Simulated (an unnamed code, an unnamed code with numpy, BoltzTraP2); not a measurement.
# Strain and the band edges of KCrO2, part 2 of 2

Aim: how do the band edges of KCrO2 move and split under small strains? The cell was relaxed beforehand at this level; its volume lies 0.1 % over that of the starting entry.

unnamed code; DFT PBEsol+U, scalar-relativistic, plane waves, PAW.

So far. Step 5 (Strained cell: uniform, -0.5 %): The pressure is 1.93 GPa.

**8. Strained cell: along z, +0.5 %**

A stretch along z gives the potentials and stresses for that axis.

input.yaml reads:

```yaml
crystal:
  lattice:
    - [1.5337823691, 0.8855294993, 5.9075804061]
    - [-1.5337823691, 0.8855294993, 5.9075804061]
    - [0.0, -1.7710594916, 5.9075803314]
  atoms:
    - { symbol: K, position: [1.0, 0.0, 0.0] }
    - { symbol: Cr, position: [0.5, 0.5, 0.5], spin: 2.79 }
    - { symbol: O, position: [0.2237015902, 0.2237015902, 0.2237015902] }
    - { symbol: O, position: [0.7762984098, 0.7762984098, 0.7762984098] }
kpoints:
  mp_grid: { grid: [9, 9, 9] }
hamiltonian:
  xc: pbesol
  hubbard: { sites: [{ species: Cr, l: d, u_eff: 3.7 }] }
scf:
  occupations: { method: gaussian, width: 0.01 }
  n_extra_bands: 7
output:
  forces: true
  stress: true
  eigenvalues: true
  populations: true
  eigenstates:
    kpoints:
      - [-0.20340497, -0.20340497, -0.466434389]
      - [-0.20340497, -0.466434389, -0.20340497]
      - [-0.466434389, -0.20340497, -0.20340497]
      - [-0.376971323, -0.376971323, 0.473612519]
      - [-0.376971323, 0.473612519, -0.376971323]
      - [0.473612519, -0.376971323, -0.376971323]
  write_potential: true
  volumetric_format: npy
magnetization:
  spin_polarized: true
relax:
  adjacent_minimum: "off"
  f_tol: 0.002
  max_steps: 30
```

Command:

```sh
$ dft run input.yaml --threads 2 --pin off --max-ram 5120MiB --backend cpu --events-out ev --progress --plain --runs-dir out
```

Numbers of over 12 decimals in the logs are rounded to 6 here.

Output:

```text
[...]
Crystal: 4 atoms, lattice volume = 48.142 Å³
Basis set: ecut = 420 eV, 955 PW (Γ), FFT grids on a1−a2, a2, −a2+a3, exchange–correlation on 48×90×48 points (8 copies of the dense FFT grid, shifted against one another)
Bands: 25, of which v1, the nominal top of the filled ones, is band 18 counted from 1 (17 counted from 0)
[...]
- { symbol: Cr, position: [0.5, 0.5, 0.5] }
    - { symbol: O, position: [0.223595, 0.223595, 0.223595] }
    - { symbol: O, position: [0.776405, 0.776405, 0.776405] }
--- Löwdin populations: 4 sites ---
  site symbol       q [e]    m [muB]
     0      K      8.1722     0.0118
     1     Cr     12.7587     3.0397
     2      O      6.9176    -0.0475
     3      O      6.9176    -0.0475
  spilling = 0.006683 (of n_electrons = 35.000000)
[key lines of the parts left out:]
SCF converged after 5 iterations
Magnetization: 3.0000 μB (19.0000 up, 16.0000 down)
Free energy (F): -5986.967157 eV
Fermi energy:    11.309225 eV
P = ⅓ Tr σ = -0.5665 GPa (-5.665 kbar)
```

Elapsed: 16 s, on 2 threads of Intel Xeon Platinum 8559C (Emerald Rapids), shared host; peak memory 0.63 GiB; 31 s of CPU time.

From the run's Fermi level; bands 1 to 35 are filled; both spin channels merged, filled and empty levels each in order. Levels at the listed points:

```tsv
k1	k2	k3	band 33 (eV)	band 34 (eV)	band 35 (eV)	band 36 (eV)	band 37 (eV)	band 38 (eV)
-0.2034	-0.2034	-0.4664	-2.283	-2.08	-1.603	1.37	2.196	2.425
-0.2034	-0.4664	-0.2034	-2.283	-2.08	-1.603	1.37	2.196	2.425
-0.4664	-0.2034	-0.2034	-2.283	-2.08	-1.603	1.37	2.196	2.425
-0.377	-0.377	0.4736	-2.661	-2.149	-1.395	1.752	2.284	2.643
-0.377	0.4736	-0.377	-2.661	-2.149	-1.395	1.752	2.284	2.643
0.4736	-0.377	-0.377	-2.661	-2.149	-1.395	1.752	2.284	2.643
```

**9. Strained cell: along z, -0.5 %**

The same strain reversed: the difference of the two runs gives the linear term.

Changes to input.yaml since step 8:

```diff
@@ -2,5 +2,5 @@
   lattice:
-    - [1.5337823691, 0.8855294993, 5.9075804061]
-    - [-1.5337823691, 0.8855294993, 5.9075804061]
-    - [0.0, -1.7710594916, 5.9075803314]
+    - [1.5337823691, 0.8855294993, 5.8487985115]
+    - [-1.5337823691, 0.8855294993, 5.8487985115]
+    - [0.0, -1.7710594916, 5.8487984376]
   atoms:
```

Output:

```text
[...]
Crystal: 4 atoms, lattice volume = 47.663 Å³
Basis set: ecut = 420 eV, 943 PW (Γ), FFT grids on a1−a2, a2, −a2+a3, exchange–correlation on 48×90×48 points (8 copies of the dense FFT grid, shifted against one another)
Bands: 25, of which v1, the nominal top of the filled ones, is band 18 counted from 1 (17 counted from 0)
[...]
- { symbol: Cr, position: [0.5, 0.5, 0.5] }
    - { symbol: O, position: [0.223804, 0.223804, 0.223804] }
    - { symbol: O, position: [0.776196, 0.776196, 0.776196] }
--- Löwdin populations: 4 sites ---
  site symbol       q [e]    m [muB]
     0      K      8.1708     0.0117
     1     Cr     12.7615     3.0376
     2      O      6.9170    -0.0463
     3      O      6.9170    -0.0463
  spilling = 0.006676 (of n_electrons = 35.000000)
[key lines of the parts left out:]
SCF converged after 5 iterations
Magnetization: 3.0000 μB (19.0000 up, 16.0000 down)
Free energy (F): -5986.967122 eV
Fermi energy:    11.441912 eV
P = ⅓ Tr σ = 0.5879 GPa (5.879 kbar)
```

The job ended after 16 s (2 threads; peak memory 0.62 GiB; 31 s of CPU time).

From the run's Fermi level; bands 1 to 35 are filled; both spin channels merged, filled and empty levels each in order. Levels at the listed points:

```tsv
k1	k2	k3	band 33 (eV)	band 34 (eV)	band 35 (eV)	band 36 (eV)	band 37 (eV)	band 38 (eV)
-0.2034	-0.2034	-0.4664	-2.281	-2.106	-1.614	1.375	2.194	2.404
-0.2034	-0.4664	-0.2034	-2.281	-2.106	-1.614	1.375	2.194	2.404
-0.4664	-0.2034	-0.2034	-2.281	-2.106	-1.614	1.375	2.194	2.404
-0.377	-0.377	0.4736	-2.672	-2.181	-1.402	1.762	2.287	2.621
-0.377	0.4736	-0.377	-2.672	-2.181	-1.402	1.762	2.287	2.621
0.4736	-0.377	-0.377	-2.672	-2.181	-1.402	1.762	2.287	2.621
```

**10. Deformation potentials**

Levels of different cells share no zero. Differences between bands need none; single edges are taken against no reference.

This step: DFT PBEsol+U, scalar-relativistic, plane waves, PAW (unnamed code with numpy post-processing).

Numbers from this step:

```
modulus for uniform scaling (Voigt)     : 123.7 GPa
longitudinal constants                  : 260.2, 260.2, 230 GPa, along x, y and z of the run's Cartesian frame, ions relaxed
volume deformation potential of the gap : -2.601 eV, dE_gap/dlnV
```

Central differences at +-0.005; hydro per unit volume strain; mean over a degenerate set; potential at the nuclei: smooth potential under a Gaussian of 0.2 Å, mean over atoms; neither reference gives absolute potentials. Deformation, by row:

```tsv
strain	band	point	kx (Å⁻¹)	ky (Å⁻¹)	kz (Å⁻¹)	dE/d(strain), from the electrostatic potential at the nuclei (eV)	the same from the deepest semicore band (eV)	lowest branch less the mean (eV)	highest branch less the mean (eV)
hydro	conduction	(0.2,0.2,0.47)	0	0.622	-0.311	-	-	-	-
hydro	valence	(0.38,0.38,0.53)	0	0.353	-0.456	-	-	-	-
xx	conduction	(0.2,0.2,0.47)	0	0.622	-0.311	-	-	-	-
xx	valence	(0.38,0.38,0.53)	0	0.353	-0.456	-	-	-	-
zz	conduction	(0.2,0.2,0.47)	0	0.622	-0.311	-	-	-	-
zz	valence	(0.38,0.38,0.53)	0	0.353	-0.456	-	-	-	-
```

One per cent more volume, by uniform scaling, moves the gap of 2.77 eV by -26 meV.

**11. Results**

```json
{"modulus for uniform scaling (Voigt)": "123.7 GPa", "longitudinal constants": "260.2, 260.2, 230 GPa, along x, y and z of the run's Cartesian frame, ions relaxed", "volume deformation potential of the gap": "-2.601 eV, dE_gap/dlnV"}
```

The gap changes by -2.60 eV per unit of uniform volume strain; no pressure coefficient is given, since the simple scheme used here fails for monoclinic and triclinic cells, for very soft cells and where levels near the edge can cross. Uniform shrinking of the cell opens the gap. Differences between bands need no reference. Shifts of a single edge depend on the reference, and the one used here is not absolute. The cell carries a net moment that comes from the starting order; the ground state may order otherwise, with other bands. Heavy hole masses rest on level differences of a few meV, which the changing plane-wave count disturbs at this cutoff; they can be off by a quarter. With a net moment the two band edges can belong to opposite spins, so this gap need not be an optical one.

[Launcher and loader lines and one remark on files are left out of these logs.]

[Logs are printed without paths, hosts, clocks, repeated set-up lines and the standing remarks that a program may print on its own settings, such as how far it seeks lower states.]

[Hosts, paths, dates, database ids (printed as entryN), source tags and the programs' standing remarks are cut or masked in the printed files.]
